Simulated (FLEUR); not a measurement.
## Mn3ZnC: which magnetic order is lowest

Aim: find out whether Mn3ZnC carries moments, and which collinear order costs least.

Main program and level: FLEUR MaX-R8.1; PBE; all-electron FLAPW, Dirac cores, scalar-relativistic bands.

Report form: the programs' logs are mostly left out.

## 1. Starting point

The structure is cubic, space group Pm-3m (No. 221). The conventional cell has a = 3.876 Å, b = 3.876 Å, c = 3.876 Å, α = 90.00°, β = 90.00°, γ = 90.00°. Mn has 2 C at 1.94 Å and 4 Zn at 2.74 Å and 8 Mn at 2.74 Å nearest. Nearest to Zn lie 12 Mn at 2.74 Å. Nearest to C lie 6 Mn at 1.94 Å. Farther neighbours are not listed.

Coordinates:

```cif
data_structure
_symmetry_space_group_name_H-M 'Pm-3m'
_symmetry_Int_Tables_number 221
_cell_length_a 3.8755
_cell_length_b 3.8755
_cell_length_c 3.8755
_cell_angle_alpha 90.000
_cell_angle_beta 90.000
_cell_angle_gamma 90.000
_cell_volume 58.21
loop_
_atom_site_label
_atom_site_type_symbol
_atom_site_symmetry_multiplicity
_atom_site_Wyckoff_symbol
_atom_site_fract_x
_atom_site_fract_y
_atom_site_fract_z
_atom_site_occupancy
Mn1 Mn 3 c 0.00000 0.50000 0.50000 1
Zn1 Zn 1 a 0.00000 0.00000 0.00000 1
C1 C 1 b 0.50000 0.50000 0.50000 1
```

The cell comes from a database of computed structures and need not be the stable phase.

## 2. Order 1, typed as ferro +++

The parallel start comes first: it shows whether parallel moments hold.

inpgen writes inp.xml from crystal.txt; cutoffs, mixing, functional, smearing and local orbitals are then set in the file. The k list default-1 (kpts.xml, not shown) is a Γ-centred 8×8×8 mesh; where the ranks do not divide the number of points, some are split in two of half the weight.

Input file inp.xml:

```
<?xml version="1.0" encoding="UTF-8" standalone="no"?>
<fleurInput fleurInputVersion="0.39">
   <comment>
      Mn3ZnC
   </comment>
   <calculationSetup>
      <cutoffs Kmax="4.4" Gmax="13.2" GmaxXC="13.2" numbands="0"/>
      <scfLoop itmax="90" minDistance="0.00002" maxIterBroyd="15" imix="Anderson" alpha="0.05" precondParam="0.0" spinf="2.0" sdNocoIR="T"/>
      <coreElectrons ctail="T" frcor="F" kcrel="0" coretail_lmax="0"/>
      <xcFunctional name="pbe" relativisticCorrections="F"/>
      <magnetism jspins="2"/>
      <soc l_soc="F" theta="0.0" phi="0.0" spav="F"/>
      <expertModes spex="0" secvar="F"/>
      <geometryOptimization l_f="F" forcealpha="1.0" forcemix="BFGS" epsdisp="0.00001" epsforce="0.00001"/>
      <ldaU l_linMix="F" mixParam="0.05" spinf="1.0"/>
   </calculationSetup>
   <cell>
      <bzIntegration valenceElectrons="61.0" mode="hist" fermiSmearingEnergy="0.00183747">
         <kPointListSelection listName="default-1"/>
         <xi:include xmlns:xi="http://www.w3.org/2001/XInclude" href="kpts.xml"> </xi:include>
      </bzIntegration>
      <xi:include xmlns:xi="http://www.w3.org/2001/XInclude" href="sym.xml"> </xi:include>
      <bulkLattice scale="1.0">
         <bravaisMatrix>
            <row-1>    7.3237035157539099     0.0000000000000000     0.0000000000000000</row-1>
            <row-2>    0.0000000000000000     7.3237035157539099     0.0000000000000000</row-2>
            <row-3>    0.0000000000000000     0.0000000000000000     7.3237035157539099</row-3>
         </bravaisMatrix>
      </bulkLattice>
   </cell>
   <atomSpecies>
      <species name="Manganese 3.501" element="Mn" atomicNumber="25">
         <mtSphere radius="2.28" gridPoints="753" logIncrement="0.016"/>
         <atomicCutoffs lmax="8" lnonsphr="6"/>
         <electronConfig flipSpins="F">
            <coreConfig>(1s1/2) (2s1/2) (2p1/2) (2p3/2)</coreConfig>
            <valenceConfig>(3s1/2) (3p1/2) (3p3/2) (4s1/2) (3d3/2) (3d5/2)</valenceConfig>
            <stateOccupation state="(3d3/2)" spinUp="1.2505" spinDown="0.7495"/>
            <stateOccupation state="(3d5/2)" spinUp="3.0" spinDown="0.0"/>
         </electronConfig>
         <energyParameters s="4" p="4" d="3" f="4"/>
         <lo type="SCLO" l="0" n="3" eDeriv="0"/>
         <lo type="SCLO" l="1" n="3" eDeriv="0"/>
      </species>
      <species name="Zinc (Zn)" element="Zn" atomicNumber="30">
         <mtSphere radius="2.77" gridPoints="915" logIncrement="0.014"/>
         <atomicCutoffs lmax="10" lnonsphr="8"/>
         <electronConfig flipSpins="F">
            <coreConfig>(1s1/2) (2s1/2) (2p1/2) (2p3/2) (3s1/2) (3p1/2) (3p3/2)</coreConfig>
            <valenceConfig>(4s1/2) (3d3/2) (3d5/2)</valenceConfig>
         </electronConfig>
         <energyParameters s="4" p="4" d="3" f="4"/>
      </species>
      <species name="Carbon (C)" element="C" atomicNumber="6">
         <mtSphere radius="1.29" gridPoints="427" logIncrement="0.024"/>
         <atomicCutoffs lmax="6" lnonsphr="4"/>
         <electronConfig flipSpins="F">
            <coreConfig>(1s1/2)</coreConfig>
            <valenceConfig>(2s1/2) (2p1/2) (2p3/2)</valenceConfig>
            <stateOccupation state="(2p1/2)" spinUp="0.333333" spinDown="0.333333"/>
            <stateOccupation state="(2p3/2)" spinUp="0.666667" spinDown="0.666667"/>
         </electronConfig>
         <energyParameters s="2" p="2" d="3" f="4"/>
      </species>
   </atomSpecies>
   <atomGroups>
      <atomGroup species="Manganese 3.501">
         <relPos label="                   1">.0000000000 1.000/2.000 1.000/2.000</relPos>
         <relPos label="                   2">1.000/2.000 1.000/2.000 .0000000000</relPos>
         <relPos label="                   3">1.000/2.000 .0000000000 1.000/2.000</relPos>
         <force calculate="T" relaxXYZ="TTT"/>
      </atomGroup>
      <atomGroup species="Zinc (Zn)">
         <relPos label="                   4">.0000000000 .0000000000 .0000000000</relPos>
         <force calculate="T" relaxXYZ="TTT"/>
      </atomGroup>
      <atomGroup species="Carbon (C)">
         <relPos label="                   5">1.000/2.000 1.000/2.000 1.000/2.000</relPos>
         <force calculate="T" relaxXYZ="TTT"/>
      </atomGroup>
   </atomGroups>
   <output dos="F" band="F" slice="F">
      <bandDOS minEnergy="-.5*Htr" maxEnergy="0.5*Htr" sigma="0.015" storeEVData="T"/>
      <plotting iplot="0" polar="F">
         <plot TwoD="T" vec1="  1.0  0.0  0.0" vec2="  0.0  1.0  0.0" vec3="  0.0  0.0  1.0" zero="  0.0  0.0  0.0" file="plot"/>
      </plotting>
      <moessbauerParams electricFieldGradient="F" isomerShift="F" coreHyperfine="F" valenceHyperfine="F"/>
   </output>
</fleurInput>
```

Input file crystal.txt:

```
Mn3ZnC
&input film=F cartesian=F /
3.87553700000  0.00000000000  0.00000000000
0.00000000000  3.87553700000  0.00000000000
0.00000000000  0.00000000000  3.87553700000
1.8897261246
1.0 1.0 1.0

5
25 0.00000000000  0.50000000000  0.50000000000 : 3.501
25 0.50000000000  0.50000000000  0.00000000000 : 3.501
25 0.50000000000  0.00000000000  0.50000000000 : 3.501
30 0.00000000000  0.00000000000  0.00000000000
6 0.50000000000  0.50000000000  0.50000000000

&kpt div1=8 div2=8 div3=8 gamma=T /
```

Command:

```bash
$ OMP_NUM_THREADS=1 inpgen -f crystal.txt > inpgen.log  # inp.xml is then edited as shown
$ OMP_NUM_THREADS=1 mpirun -n 4 fleur_MPI > fleur.log
```

It took 77 s on 4 MPI ranks of Arm Neoverse V2, shared host; peak memory 0.3 GiB.

Spin moment in the muffin-tin sphere by atom:

| atom | spin moment in the muffin-tin sphere (μB) |
| --- | --- |
| Mn1 | 2.39 |
| Mn2 | 2.39 |
| Mn3 | 2.39 |
| Zn4 | -0.12 |
| C5 | -0.12 |

Numbers from this step:

| Property | Result |
| --- | --- |
| free energy | -144497.9187 eV |
| program's band gap on this mesh (in a metal only a level spacing) | 0.006051 eV |
| magnetization | 6.970 μB |
| final state | ferromagnetic, with opposed induced moments |

After 28 cycles the largest moment stands at 2.39 μB.

## 3. Order 2, typed as ferri ++-

Reversing part of the moments tests the sign of the couplings between them.

Changes to inp.xml since step 2:

```diff
@@ -44,2 +44,15 @@
       </species>
+      <species name="Manganese -3.501" element="Mn" atomicNumber="25">
+         <mtSphere radius="2.28" gridPoints="753" logIncrement="0.016"/>
+         <atomicCutoffs lmax="8" lnonsphr="6"/>
+         <electronConfig flipSpins="F">
+            <coreConfig>(1s1/2) (2s1/2) (2p1/2) (2p3/2)</coreConfig>
+            <valenceConfig>(3s1/2) (3p1/2) (3p3/2) (4s1/2) (3d3/2) (3d5/2)</valenceConfig>
+            <stateOccupation state="(3d3/2)" spinUp="0.7495" spinDown="1.2505"/>
+            <stateOccupation state="(3d5/2)" spinUp="0.0" spinDown="3.0"/>
+         </electronConfig>
+         <energyParameters s="4" p="4" d="3" f="4"/>
+         <lo type="SCLO" l="0" n="3" eDeriv="0"/>
+         <lo type="SCLO" l="1" n="3" eDeriv="0"/>
+      </species>
       <species name="Zinc (Zn)" element="Zn" atomicNumber="30">
@@ -69,2 +82,5 @@
          <relPos label="                   2">1.000/2.000 1.000/2.000 .0000000000</relPos>
+         <force calculate="T" relaxXYZ="TTT"/>
+      </atomGroup>
+      <atomGroup species="Manganese -3.501">
          <relPos label="                   3">1.000/2.000 .0000000000 1.000/2.000</relPos>
```

Changes to crystal.txt since step 2:

```diff
@@ -11,3 +11,3 @@
 25 0.50000000000  0.50000000000  0.00000000000 : 3.501
-25 0.50000000000  0.00000000000  0.50000000000 : 3.501
+25 0.50000000000  0.00000000000  0.50000000000 : -3.501
 30 0.00000000000  0.00000000000  0.00000000000
```

Run time: 5.2 min. Hardware: 4 MPI ranks; peak memory 0.38 GiB; 21 min of CPU time.

Spin moment in the muffin-tin sphere by atom:

| atom | spin moment in the muffin-tin sphere (μB) |
| --- | --- |
| Mn1 | 1.73 |
| Mn2 | 1.73 |
| Mn3 | -2.58 |
| Zn4 | -0.03 |
| C5 | -0.02 |

This step gave:

```yaml
free_energy: -144497.7064 eV
program_s_band_gap_on_this_mesh_in_a_metal_only_a_level_spacing: 0.005181 eV
magnetization: 0.8148 μB
final_state: ferrimagnetic
```

It lies 70.8 meV a seeded atom over the first start, and its largest moment is 2.58 μB against 2.39 μB.

## 4. Start 3: no spin polarisation

A spinless run gives the zero against which the gain from the moments is read.

Changes to inp.xml since step 3:

```diff
@@ -10,3 +10,3 @@
       <xcFunctional name="pbe" relativisticCorrections="F"/>
-      <magnetism jspins="2"/>
+      <magnetism jspins="1"/>
       <soc l_soc="F" theta="0.0" phi="0.0" spav="F"/>
@@ -31,3 +31,3 @@
    <atomSpecies>
-      <species name="Manganese 3.501" element="Mn" atomicNumber="25">
+      <species name="Manganese (Mn)" element="Mn" atomicNumber="25">
          <mtSphere radius="2.28" gridPoints="753" logIncrement="0.016"/>
@@ -37,17 +37,4 @@
             <valenceConfig>(3s1/2) (3p1/2) (3p3/2) (4s1/2) (3d3/2) (3d5/2)</valenceConfig>
-            <stateOccupation state="(3d3/2)" spinUp="1.2505" spinDown="0.7495"/>
-            <stateOccupation state="(3d5/2)" spinUp="3.0" spinDown="0.0"/>
-         </electronConfig>
-         <energyParameters s="4" p="4" d="3" f="4"/>
-         <lo type="SCLO" l="0" n="3" eDeriv="0"/>
-         <lo type="SCLO" l="1" n="3" eDeriv="0"/>
-      </species>
-      <species name="Manganese -3.501" element="Mn" atomicNumber="25">
-         <mtSphere radius="2.28" gridPoints="753" logIncrement="0.016"/>
-         <atomicCutoffs lmax="8" lnonsphr="6"/>
-         <electronConfig flipSpins="F">
-            <coreConfig>(1s1/2) (2s1/2) (2p1/2) (2p3/2)</coreConfig>
-            <valenceConfig>(3s1/2) (3p1/2) (3p3/2) (4s1/2) (3d3/2) (3d5/2)</valenceConfig>
-            <stateOccupation state="(3d3/2)" spinUp="0.7495" spinDown="1.2505"/>
-            <stateOccupation state="(3d5/2)" spinUp="0.0" spinDown="3.0"/>
+            <stateOccupation state="(3d3/2)" spinUp="1.000000" spinDown="1.000000"/>
+            <stateOccupation state="(3d5/2)" spinUp="1.500000" spinDown="1.500000"/>
          </electronConfig>
@@ -79,8 +66,5 @@
    <atomGroups>
-      <atomGroup species="Manganese 3.501">
+      <atomGroup species="Manganese (Mn)">
          <relPos label="                   1">.0000000000 1.000/2.000 1.000/2.000</relPos>
          <relPos label="                   2">1.000/2.000 1.000/2.000 .0000000000</relPos>
-         <force calculate="T" relaxXYZ="TTT"/>
-      </atomGroup>
-      <atomGroup species="Manganese -3.501">
          <relPos label="                   3">1.000/2.000 .0000000000 1.000/2.000</relPos>
```

Input file crystal.txt:

```
Mn3ZnC
&input film=F cartesian=F /
3.87553700000  0.00000000000  0.00000000000
0.00000000000  3.87553700000  0.00000000000
0.00000000000  0.00000000000  3.87553700000
1.8897261246
1.0 1.0 1.0

5
25 0.00000000000  0.50000000000  0.50000000000
25 0.50000000000  0.50000000000  0.00000000000
25 0.50000000000  0.00000000000  0.50000000000
30 0.00000000000  0.00000000000  0.00000000000
6 0.50000000000  0.50000000000  0.50000000000

&kpt div1=8 div2=8 div3=8 gamma=T /
```

Wall time 33 s (4 MPI ranks); peak memory 0.25 GiB.

This step gave:

```
free energy                                                       : -144497.0297 eV
program's band gap on this mesh (in a metal only a level spacing) : 0.001740 eV
final state                                                       : non-magnetic (no spin polarisation)
```

It lies 296 meV a seeded atom over the first start.

## 5. Ranking

Free energies are divided by the number of seeded atoms.

Orders:

| start | final state | typed order kept | energy over the lowest (meV a seeded atom) | largest sphere moment (μB) | net moment (μB a primitive cell) | mesh matched | CPU time (s) |
| --- | --- | --- | --- | --- | --- | --- | --- |
| ferro +++ | ferromagnetic, with opposed induced moments | yes | 0 | 2.391 | 6.97 | yes | 305.7 |
| ferri ++- | ferrimagnetic | yes | 70.77 | 2.575 | 0.8148 | yes | 1253 |
| no spin polarisation | non-magnetic | - | 296.3 | 0 | 0 | yes | 130.2 |

## 6. Outcome

| Item | Value |
| --- | --- |
| lowest state found | ferromagnetic (typed ferro +++) |
| largest site spin moment | 2.39 μB |
| next finished state | ferrimagnetic, 70.8 meV a seeded atom higher |
| energy gained by spin polarisation | 296 meV a seeded atom |

**Reading.** The lowest state found is ferromagnetic, reached from the start ferro +++, with moments up to 2.39 μB. The next finished state costs 71 meV a seeded atom. Forming the largest moments gains far more than ordering them, so they should outlast the ordering temperature. Only 3 starts were tried; other patterns of signs, canted and longer-period orders were not.

[Logs and program files are shortened in this print: banners, set-up blocks, solver, clock and traceback lines can be left out without a mark of their own.]

[Logs are printed without paths, hosts, clocks, repeated set-up lines and the standing remarks that a program may print on its own settings, such as how far it seeks lower states.]

[Hosts, paths, dates, database ids (printed as entryN), source tags and the programs' standing remarks are cut or masked in the printed files.]

[Where a cell is said to come from a database of computed structures, the database is the Materials Project.]
